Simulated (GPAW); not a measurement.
## Cost against accuracy in the optics of ZnS

Aim: to see which settings the spectrum of ZnS depends on, and what each costs. The cell comes from an older database entry, whose edges can differ from later determinations, mostly by under a per cent.

Calculated with GPAW 26.7.0; DFT, LDA, plane-wave PAW (GPAW data sets), scalar-relativistic, RPA, optical limit.

Report form: the programs' logs are mostly left out.

The database entry behind the starting cell differs from later determinations by our own check (about 0.1 % short), so it need not match the best structure at ambient conditions.

## 1. Set-up

The structure is cubic, space group F-43m (No. 216). The conventional cell has a = 5.404 Å, b = 5.404 Å, c = 5.404 Å, α = 90.00°, β = 90.00°, γ = 90.00°. Nearest to Zn lie 4 S at 2.34 Å. Nearest to S lie 4 Zn at 2.34 Å. Farther neighbours and most contacts between anions are not listed.

## 2. Ground state

First the ground state: is it a metal or has it a gap?

This step: DFT, LDA, plane-wave PAW (GPAW data sets), scalar-relativistic, ground state (GPAW 26.7.0).

Input file gs.py:

```python
from ase import Atoms
from ase.dft.bandgap import bandgap
from gpaw import GPAW, PW, FermiDirac

atoms = Atoms(['Zn', 'S'],
              cell=[[0.000000000000, 2.702000000000, 2.702000000000],
                    [2.702000000000, 0.000000000000, 2.702000000000],
                    [2.702000000000, 2.702000000000, 0.000000000000]],
              scaled_positions=[[0.750000000000, 0.750000000000, 0.750000000000],
                                [0.000000000000, 0.000000000000, 0.000000000000]],
              pbc=[True, True, True])
atoms.calc = GPAW(mode=PW(500), xc='LDA', kpts={'size': (7, 7, 7), 'gamma': True},
                  occupations=FermiDirac(0.05), maxiter=150, txt='gs.txt')
print('energy (eV)', atoms.get_potential_energy())
print('Fermi level (eV)', atoms.calc.get_fermi_level())
print('valence electrons', atoms.calc.get_number_of_electrons())
print('gap (eV)', bandgap(atoms.calc, output=None)[0])
print('direct gap (eV)', bandgap(atoms.calc, direct=True, output=None)[0])
atoms.calc.write('gs.gpw')
```

On the command line:

```sh
$ OMP_NUM_THREADS=1 python gs.py
```

Run time: 5 s. Hardware: 1 thread of Arm Neoverse V1, shared host; peak memory 0.13 GiB.

Read-outs, printed or worked out from the files:

```
energy                 : -8.267 eV
Fermi energy           : 4.395 eV
gap on the k-mesh      : 1.860 eV
direct gap on the mesh : 1.860 eV
electrons              : 18
```

There is a gap, 1.86 eV on this mesh (points off the mesh can give less), so no carriers' term is needed.

## 3. Bands for the response

The response needs many more empty bands than the density does.

This step: DFT, LDA, plane-wave PAW (GPAW data sets), scalar-relativistic, bands at fixed density (GPAW 26.7.0).

Input file nscf.py:

```python
from ase.dft.bandgap import bandgap
from gpaw import GPAW, FermiDirac

calc = GPAW('gs.gpw').fixed_density(kpts={'size': (11, 11, 11), 'gamma': True}, nbands=46, convergence={'bands': 40},
                                    occupations=FermiDirac(0.001), txt='nscf.txt')
print('gap (eV)', bandgap(calc, output=None)[0])
print('direct gap (eV)', bandgap(calc, direct=True, output=None)[0])
print('top band over the Fermi level (eV)', min(calc.get_eigenvalues(kpt=k)[39] for k in range(len(calc.get_ibz_k_points()))) - calc.get_fermi_level())
calc.write('full.gpw', mode='all')
```

On the command line:

```sh
$ OMP_NUM_THREADS=1 python nscf.py
```

Wall time 62 s (1 thread); peak memory 0.19 GiB.

## 4. Dielectric function, RPA

Local fields let the induced charge screen the field inside the cell, which as a rule lowers ε, most along directions where the density is uneven.

This step: DFT, LDA, plane-wave PAW (GPAW data sets), scalar-relativistic, RPA, optical limit (GPAW 26.7.0).

Input file df.py:

```python
from gpaw.response.df import DielectricFunction

df = DielectricFunction('full.gpw', frequencies={'type': 'nonlinear', 'domega0': 0.03, 'omega2': 8},
                        ecut=50,
                        eta=0.15,
                        nbands=40,
                        txt='df.txt')
for direction in ['x']:
    df.get_dielectric_function(xc='RPA', direction=direction, filename=f'df_{direction}.csv')
```

On the command line:

```sh
$ OMP_NUM_THREADS=1 python df.py
```

The job ended after 6.9 s (1 thread; peak memory 0.23 GiB).

Read-outs, printed or worked out from the files:

```
electronic dielectric constant ε∞, mean over x, y and z (by symmetry where fewer were run) : 6.038
main peak of Im epsilon, first axis                                                        : 5.778 eV
```

Values under the direct gap are tails of Lorentzian lines. The Im ε, E ∥ x by photon energy; read off at these points:

photon energy (eV), Im ε, E ∥ x and a bar:
```
    0.000        0.0 
    0.250        0.0 
    0.500        0.0 
    0.750        0.1 
    1.000        0.1 
    1.250        0.1 
    1.500        0.2 #
    1.750        0.5 ##
    2.000        0.6 ##
    2.250        0.7 ##
    2.500        1.9 #####
    2.750        1.3 ####
    3.000        1.7 #####
    3.250        2.0 ######
    3.500        2.5 #######
    3.750        4.6 #############
    3.850        5.3 ###############
    4.000        4.4 #############
    4.250        5.0 ##############
    4.500        7.0 ####################
    4.750        5.2 ###############
    5.000        5.1 ###############
    5.250        6.8 ####################
    5.500        8.4 ########################
    5.750       10.4 ##############################
    6.000        9.3 ###########################
    6.250       10.2 #############################
    6.282       10.2 #############################
    6.500        7.7 ######################
    6.750        5.2 ###############
    7.000        4.5 #############
    7.250        5.3 ###############
    7.500        5.9 #################
    7.750        6.0 #################
    7.847        6.4 ##################
    8.000        5.6 ################
    8.250        5.0 ##############
    8.500        4.5 #############
    8.750        4.1 ############
    9.000        3.3 ##########
    9.250        3.3 ##########
    9.500        2.8 ########
    9.750        2.4 #######
   10.000        2.3 #######
   10.250        2.2 ######
   10.500        2.5 #######
   10.750        2.2 ######
   11.000        2.0 ######
   11.250        1.7 #####
   11.500        1.7 #####
   11.750        1.5 ####
   12.000        1.6 #####
   12.250        1.6 #####
   12.500        1.4 ####
   12.750        1.4 ####
   13.000        1.2 ####
   13.250        1.2 ###
   13.500        1.0 ###
   13.750        1.0 ###
```

## 5. Scissors of 0.4 eV

A scissors shift moves all empty bands up rigidly, as a cheap stand-in for the quasiparticle correction.

Edit df.py of step 4 so:

```diff
@@ -6,2 +6,3 @@
                         nbands=40,
+                        eshift=0.4,
                         txt='df.txt')
```

On the command line:

```sh
$ OMP_NUM_THREADS=1 python df.py
```

The job ended after 6.9 s (1 thread; peak memory 0.23 GiB).

Numbers from this step:

- electronic dielectric constant ε∞, mean over x, y and z (by symmetry where fewer were run): 5.700
- main peak of Im epsilon, first axis: 6.180 eV

The Im ε has structure finer than the step of the table below, so its rows give means over 0.5 eV, whole bins alone (the curve runs from 0 to 14.0 eV). Peaks (eV: height): base run 3.85: 5.26, 4.52: 7.02, 5.77: 10.5, 7.85: 6.39; scissors of 0.4 eV 4.24: 5.26, 4.89: 7.04, 6.18: 10.5, 8.27: 6.43.

The runs together. Table of Im ε by photon energy; means over each step:

| photon energy (eV) | base run | scissors of 0.4 eV |
| --- | --- | --- |
| 0.5 | 0.0343 | 0.0248 |
| 1.0 | 0.0830 | 0.0555 |
| 1.5 | 0.245 | 0.108 |
| 2.0 | 0.618 | 0.356 |
| 2.5 | 1.37 | 0.662 |
| 3.0 | 1.68 | 1.48 |
| 3.5 | 2.80 | 1.85 |
| 4.0 | 4.59 | 3.37 |
| 4.5 | 6.23 | 4.71 |
| 5.0 | 5.44 | 6.16 |
| 5.5 | 8.45 | 5.86 |
| 6.0 | 9.82 | 9.07 |
| 6.5 | 7.80 | 9.78 |
| 7.0 | 4.76 | 6.79 |
| 7.5 | 5.78 | 4.89 |
| 8.0 | 5.65 | 5.92 |
| 8.5 | 4.59 | 5.40 |
| 9.0 | 3.44 | 4.39 |
| 9.5 | 2.88 | 3.35 |
| 10.0 | 2.30 | 2.70 |
| 10.5 | 2.37 | 2.29 |
| 11.0 | 2.00 | 2.37 |
| 11.5 | 1.63 | 1.91 |
| 12.0 | 1.62 | 1.60 |
| 12.5 | 1.43 | 1.64 |
| 13.0 | 1.27 | 1.38 |
| 13.5 | 1.01 | 1.23 |

ε∞ goes from 6.04 to 5.70 and the main peak goes from 5.78 to 6.18 eV, at about the same cost with the bands' step included (this step alone took 6.9 s, against 6.9 s).

## 6. Scissors of 0.8 eV

The gap is opened by hand; the transitions move up and the static response falls.

Edit df.py of step 5 so:

```diff
@@ -6,3 +6,3 @@
                         nbands=40,
-                        eshift=0.4,
+                        eshift=0.8,
                         txt='df.txt')
```

On the command line:

```sh
$ OMP_NUM_THREADS=1 python df.py
```

Wall time 6.8 s (1 thread); peak memory 0.22 GiB.

Numbers from this step:

| Property | Result |
| --- | --- |
| electronic dielectric constant ε∞, mean over x, y and z (by symmetry where fewer were run) | 5.414 |
| main peak of Im epsilon, first axis | 6.581 eV |

The Im ε has structure finer than the step of the table below, so its rows give means over 0.25 eV, whole bins alone (the curve runs from 0 to 14.0 eV). Peaks (eV: height): base run 3.850: 5.26, 4.516: 7.02, 5.765: 10.5, 7.847: 6.39; scissors of 0.8 eV 4.654: 5.26, 5.318: 7.02, 6.602: 10.5, 8.641: 6.40.

The runs together. Im ε against photon energy; means over each step:

| photon energy (eV) | base run | scissors of 0.8 eV |
| --- | --- | --- |
| 0.25 | 0.0164 | 0.00926 |
| 0.50 | 0.0340 | 0.0188 |
| 0.75 | 0.0545 | 0.0291 |
| 1.00 | 0.0813 | 0.0407 |
| 1.25 | 0.123 | 0.0542 |
| 1.50 | 0.214 | 0.0709 |
| 1.75 | 0.542 | 0.0935 |
| 2.00 | 0.608 | 0.129 |
| 2.25 | 0.739 | 0.202 |
| 2.50 | 1.64 | 0.463 |
| 2.75 | 1.36 | 0.664 |
| 3.00 | 1.70 | 0.647 |
| 3.25 | 2.07 | 1.52 |
| 3.50 | 2.61 | 1.40 |
| 3.75 | 4.41 | 1.62 |
| 4.00 | 4.47 | 1.99 |
| 4.25 | 5.05 | 2.49 |
| 4.50 | 6.77 | 3.97 |
| 4.75 | 5.44 | 4.72 |
| 5.00 | 5.20 | 4.63 |
| 5.25 | 6.74 | 6.71 |
| 5.50 | 8.37 | 5.71 |
| 5.75 | 10.0 | 5.20 |
| 6.00 | 9.49 | 6.29 |
| 6.25 | 10.0 | 8.14 |
| 6.50 | 7.78 | 9.76 |
| 6.75 | 5.30 | 9.62 |
| 7.00 | 4.59 | 9.98 |
| 7.25 | 5.28 | 8.50 |
| 7.50 | 5.83 | 5.64 |
| 7.75 | 6.04 | 4.64 |
| 8.00 | 5.67 | 5.06 |
| 8.25 | 4.94 | 5.87 |
| 8.50 | 4.55 | 5.93 |
| 8.75 | 4.08 | 5.95 |
| 9.00 | 3.34 | 5.04 |
| 9.25 | 3.31 | 4.62 |
| 9.50 | 2.87 | 4.33 |
| 9.75 | 2.42 | 3.42 |
| 10.00 | 2.30 | 3.34 |
| 10.25 | 2.26 | 3.02 |
| 10.50 | 2.43 | 2.50 |
| 10.75 | 2.26 | 2.34 |
| 11.00 | 2.02 | 2.27 |
| 11.25 | 1.74 | 2.43 |
| 11.50 | 1.65 | 2.33 |
| 11.75 | 1.53 | 2.10 |
| 12.00 | 1.64 | 1.80 |
| 12.25 | 1.63 | 1.69 |
| 12.50 | 1.39 | 1.55 |
| 12.75 | 1.34 | 1.62 |
| 13.00 | 1.26 | 1.67 |
| 13.25 | 1.17 | 1.46 |
| 13.50 | 0.971 | 1.35 |
| 13.75 | 1.03 | 1.29 |

ε∞ goes from 6.04 to 5.41 and the main peak goes from 5.78 to 6.58 eV, at about the same cost with the bands' step included (this step alone took 6.8 s, against 6.9 s).

## 7. Scissors of 1.2 eV

Edit df.py of step 6 so:

```diff
@@ -6,3 +6,3 @@
                         nbands=40,
-                        eshift=0.8,
+                        eshift=1.2,
                         txt='df.txt')
```

On the command line:

```sh
$ OMP_NUM_THREADS=1 python df.py
```

Elapsed: 7.2 s, on 1 thread; peak memory 0.22 GiB.

Read-outs, printed or worked out from the files:

| Property | Result |
| --- | --- |
| electronic dielectric constant ε∞, mean over x, y and z (by symmetry where fewer were run) | 5.164 |
| main peak of Im epsilon, first axis | 6.982 eV |

The Im ε has structure finer than the step of the table below, so its rows give means over 0.5 eV, whole bins alone (the curve runs from 0 to 14.0 eV). Peaks (eV: height): base run 3.85: 5.26, 4.52: 7.02, 5.77: 10.5, 7.85: 6.39; scissors of 1.2 eV 5.71: 7.04, 6.99: 10.5, 9.09: 6.43.

The runs together. The Im ε by photon energy; means over each step:

| photon energy (eV) | base run | scissors of 1.2 eV |
| --- | --- | --- |
| 0.5 | 0.0343 | 0.0149 |
| 1.0 | 0.0830 | 0.0317 |
| 1.5 | 0.245 | 0.0530 |
| 2.0 | 0.618 | 0.0856 |
| 2.5 | 1.37 | 0.162 |
| 3.0 | 1.68 | 0.552 |
| 3.5 | 2.80 | 1.03 |
| 4.0 | 4.59 | 1.51 |
| 4.5 | 6.23 | 2.20 |
| 5.0 | 5.44 | 4.28 |
| 5.5 | 8.45 | 5.54 |
| 6.0 | 9.82 | 5.54 |
| 6.5 | 7.80 | 7.05 |
| 7.0 | 4.76 | 9.66 |
| 7.5 | 5.78 | 9.37 |
| 8.0 | 5.65 | 5.26 |
| 8.5 | 4.59 | 5.41 |
| 9.0 | 3.44 | 5.98 |
| 9.5 | 2.88 | 4.88 |
| 10.0 | 2.30 | 3.95 |
| 10.5 | 2.37 | 3.22 |
| 11.0 | 2.00 | 2.45 |
| 11.5 | 1.63 | 2.35 |
| 12.0 | 1.62 | 2.25 |
| 12.5 | 1.43 | 1.77 |
| 13.0 | 1.27 | 1.59 |
| 13.5 | 1.01 | 1.59 |

ε∞ goes from 6.04 to 5.16 and the main peak goes from 5.78 to 6.98 eV, at about the same cost with the bands' step included (this step alone took 7.2 s, against 6.9 s).

## 8. Scissors of 1.6 eV

Edit df.py of step 7 so:

```diff
@@ -6,3 +6,3 @@
                         nbands=40,
-                        eshift=1.2,
+                        eshift=1.6,
                         txt='df.txt')
```

On the command line:

```sh
$ OMP_NUM_THREADS=1 python df.py
```

Elapsed: 7 s, on 1 thread; peak memory 0.22 GiB.

This step gave:

- electronic dielectric constant ε∞, mean over x, y and z (by symmetry where fewer were run): 4.946
- main peak of Im epsilon, first axis: 7.382 eV

The Im ε has structure finer than the step of the table below, so its rows give means over 0.25 eV, whole bins alone (the curve runs from 0 to 14.0 eV). Peaks (eV: height): base run 3.850: 5.26, 4.516: 7.02, 5.765: 10.5, 7.847: 6.39; scissors of 1.6 eV 6.073: 7.02, 7.381: 10.5, 9.483: 6.46.

The runs together. The Im ε by photon energy; means over each step:

| photon energy (eV) | base run | scissors of 1.6 eV |
| --- | --- | --- |
| 0.25 | 0.0164 | 0.00597 |
| 0.50 | 0.0340 | 0.0121 |
| 0.75 | 0.0545 | 0.0184 |
| 1.00 | 0.0813 | 0.0253 |
| 1.25 | 0.123 | 0.0328 |
| 1.50 | 0.214 | 0.0412 |
| 1.75 | 0.542 | 0.0510 |
| 2.00 | 0.608 | 0.0629 |
| 2.25 | 0.739 | 0.0778 |
| 2.50 | 1.64 | 0.0979 |
| 2.75 | 1.36 | 0.129 |
| 3.00 | 1.70 | 0.189 |
| 3.25 | 2.07 | 0.389 |
| 3.50 | 2.61 | 0.692 |
| 3.75 | 4.41 | 0.598 |
| 4.00 | 4.47 | 1.34 |
| 4.25 | 5.05 | 1.49 |
| 4.50 | 6.77 | 1.54 |
| 4.75 | 5.44 | 1.93 |
| 5.00 | 5.20 | 2.40 |
| 5.25 | 6.74 | 3.50 |
| 5.50 | 8.37 | 4.90 |
| 5.75 | 10.0 | 4.37 |
| 6.00 | 9.49 | 6.44 |
| 6.25 | 10.0 | 6.06 |
| 6.50 | 7.78 | 5.22 |
| 6.75 | 5.30 | 5.88 |
| 7.00 | 4.59 | 7.90 |
| 7.25 | 5.28 | 9.42 |
| 7.50 | 5.83 | 9.83 |
| 7.75 | 6.04 | 9.86 |
| 8.00 | 5.67 | 9.12 |
| 8.25 | 4.94 | 6.07 |
| 8.50 | 4.55 | 4.74 |
| 8.75 | 4.08 | 4.87 |
| 9.00 | 3.34 | 5.84 |
| 9.25 | 3.31 | 5.86 |
| 9.50 | 2.87 | 6.17 |
| 9.75 | 2.42 | 5.15 |
| 10.00 | 2.30 | 4.72 |
| 10.25 | 2.26 | 4.50 |
| 10.50 | 2.43 | 3.54 |
| 10.75 | 2.26 | 3.37 |
| 11.00 | 2.02 | 3.16 |
| 11.25 | 1.74 | 2.60 |
| 11.50 | 1.65 | 2.37 |
| 11.75 | 1.53 | 2.29 |
| 12.00 | 1.64 | 2.42 |
| 12.25 | 1.63 | 2.40 |
| 12.50 | 1.39 | 2.16 |
| 12.75 | 1.34 | 1.87 |
| 13.00 | 1.26 | 1.72 |
| 13.25 | 1.17 | 1.58 |
| 13.50 | 0.971 | 1.61 |
| 13.75 | 1.03 | 1.70 |

ε∞ goes from 6.04 to 4.95 and the main peak goes from 5.78 to 7.38 eV, at about the same cost with the bands' step included (this step alone took 7 s, against 6.9 s).

## 9. Scissors of 2 eV

Edit df.py of step 8 so:

```diff
@@ -6,3 +6,3 @@
                         nbands=40,
-                        eshift=1.6,
+                        eshift=2.0,
                         txt='df.txt')
```

On the command line:

```sh
$ OMP_NUM_THREADS=1 python df.py
```

Wall time 7.4 s (1 thread); peak memory 0.22 GiB.

Read-outs, printed or worked out from the files:

* electronic dielectric constant ε∞, mean over x, y and z (by symmetry where fewer were run): 4.751
* main peak of Im epsilon, first axis: 7.783 eV

The Im ε has structure finer than the step of the table below, so its rows give means over 0.25 eV, whole bins alone (the curve runs from 0 to 14.0 eV). Peaks (eV: height): base run 3.850: 5.26, 4.516: 7.02, 5.765: 10.5, 7.847: 6.39; scissors of 2 eV 6.494: 7.06, 7.788: 10.5, 9.888: 6.45.

The runs together. The Im ε by photon energy; means over each step:

| photon energy (eV) | base run | scissors of 2 eV |
| --- | --- | --- |
| 0.25 | 0.0164 | 0.00494 |
| 0.50 | 0.0340 | 0.00996 |
| 0.75 | 0.0545 | 0.0152 |
| 1.00 | 0.0813 | 0.0207 |
| 1.25 | 0.123 | 0.0267 |
| 1.50 | 0.214 | 0.0332 |
| 1.75 | 0.542 | 0.0406 |
| 2.00 | 0.608 | 0.0492 |
| 2.25 | 0.739 | 0.0594 |
| 2.50 | 1.64 | 0.0719 |
| 2.75 | 1.36 | 0.0883 |
| 3.00 | 1.70 | 0.112 |
| 3.25 | 2.07 | 0.150 |
| 3.50 | 2.61 | 0.240 |
| 3.75 | 4.41 | 0.563 |
| 4.00 | 4.47 | 0.628 |
| 4.25 | 5.05 | 0.760 |
| 4.50 | 6.77 | 1.64 |
| 4.75 | 5.44 | 1.39 |
| 5.00 | 5.20 | 1.71 |
| 5.25 | 6.74 | 2.09 |
| 5.50 | 8.37 | 2.63 |
| 5.75 | 10.0 | 4.41 |
| 6.00 | 9.49 | 4.49 |
| 6.25 | 10.0 | 5.08 |
| 6.50 | 7.78 | 6.77 |
| 6.75 | 5.30 | 5.48 |
| 7.00 | 4.59 | 5.24 |
| 7.25 | 5.28 | 6.77 |
| 7.50 | 5.83 | 8.41 |
| 7.75 | 6.04 | 10.0 |
| 8.00 | 5.67 | 9.56 |
| 8.25 | 4.94 | 10.1 |
| 8.50 | 4.55 | 7.83 |
| 8.75 | 4.08 | 5.34 |
| 9.00 | 3.34 | 4.64 |
| 9.25 | 3.31 | 5.31 |
| 9.50 | 2.87 | 5.87 |
| 9.75 | 2.42 | 6.09 |
| 10.00 | 2.30 | 5.76 |
| 10.25 | 2.26 | 5.00 |
| 10.50 | 2.43 | 4.62 |
| 10.75 | 2.26 | 4.16 |
| 11.00 | 2.02 | 3.40 |
| 11.25 | 1.74 | 3.37 |
| 11.50 | 1.65 | 2.93 |
| 11.75 | 1.53 | 2.48 |
| 12.00 | 1.64 | 2.34 |
| 12.25 | 1.63 | 2.31 |
| 12.50 | 1.39 | 2.48 |
| 12.75 | 1.34 | 2.31 |
| 13.00 | 1.26 | 2.07 |
| 13.25 | 1.17 | 1.79 |
| 13.50 | 0.971 | 1.69 |
| 13.75 | 1.03 | 1.57 |

ε∞ goes from 6.04 to 4.75 and the main peak goes from 5.78 to 7.78 eV, at about the same cost with the bands' step included (this step alone took 7.4 s, against 6.9 s).

## 10. Cost and result

Times include the step that made the bands; memory is that of the last step alone.

Times are for 1 thread of Arm Neoverse V1, shared host. The series side by side:

| no. | run | electronic dielectric constant ε∞, mean over x, y and z (by symmetry where fewer were run) | main peak of Im epsilon, first axis (eV) | time | memory (GiB) |
| --- | --- | --- | --- | --- | --- |
| 1 | dielectric function, RPA | 6.038 | 5.778 | 69 s | 0.23 |
| 2 | scissors of 0.4 eV | 5.700 | 6.180 | 69 s | 0.23 |
| 3 | scissors of 0.8 eV | 5.414 | 6.581 | 69 s | 0.22 |
| 4 | scissors of 1.2 eV | 5.164 | 6.982 | 69 s | 0.22 |
| 5 | scissors of 1.6 eV | 4.946 | 7.382 | 69 s | 0.22 |
| 6 | scissors of 2 eV | 4.751 | 7.783 | 70 s | 0.22 |

## 11. Results

```
electronic dielectric constant ε∞, mean over x, y and z (by symmetry where fewer were run) (RPA) : 6.04
main peak of Im epsilon, first axis                                                              : 5.78 eV
```

**Reading.** ε∞ moves most in “scissors of 2 eV” (-21 %), “scissors of 1.6 eV” (-18 %) and “scissors of 1.2 eV” (-14 %). On the mesh the gap is 1.86 eV and the least direct gap 1.86 eV. Across the runs of step 10 the electronic dielectric constant ε∞, mean over x, y and z (by symmetry where fewer were run) runs from 4.75 (scissors of 2 eV) to 6.04 (dielectric function, RPA). Excitons and phonon-assisted transitions are missing; LDA gaps are as a rule too small, which pulls the onset down and ε∞ up. The sum runs over mesh points, so small or evenly spaced maxima can still be ripples of the mesh. In this version of GPAW the matrix elements of the optical limit are incomplete, which can lower ε − 1 by up to a tenth where first-row anions or d states rule, and shift it by more in d metals.

[Machine, clock and banner lines and Python warnings are left out of the logs.]

[Logs are printed without paths, hosts, clocks, repeated set-up lines and the standing remarks that a program may print on its own settings, such as how far it seeks lower states.]

[Hosts, paths, dates, database ids (printed as entryN), source tags and the programs' standing remarks are cut or masked in the printed files.]
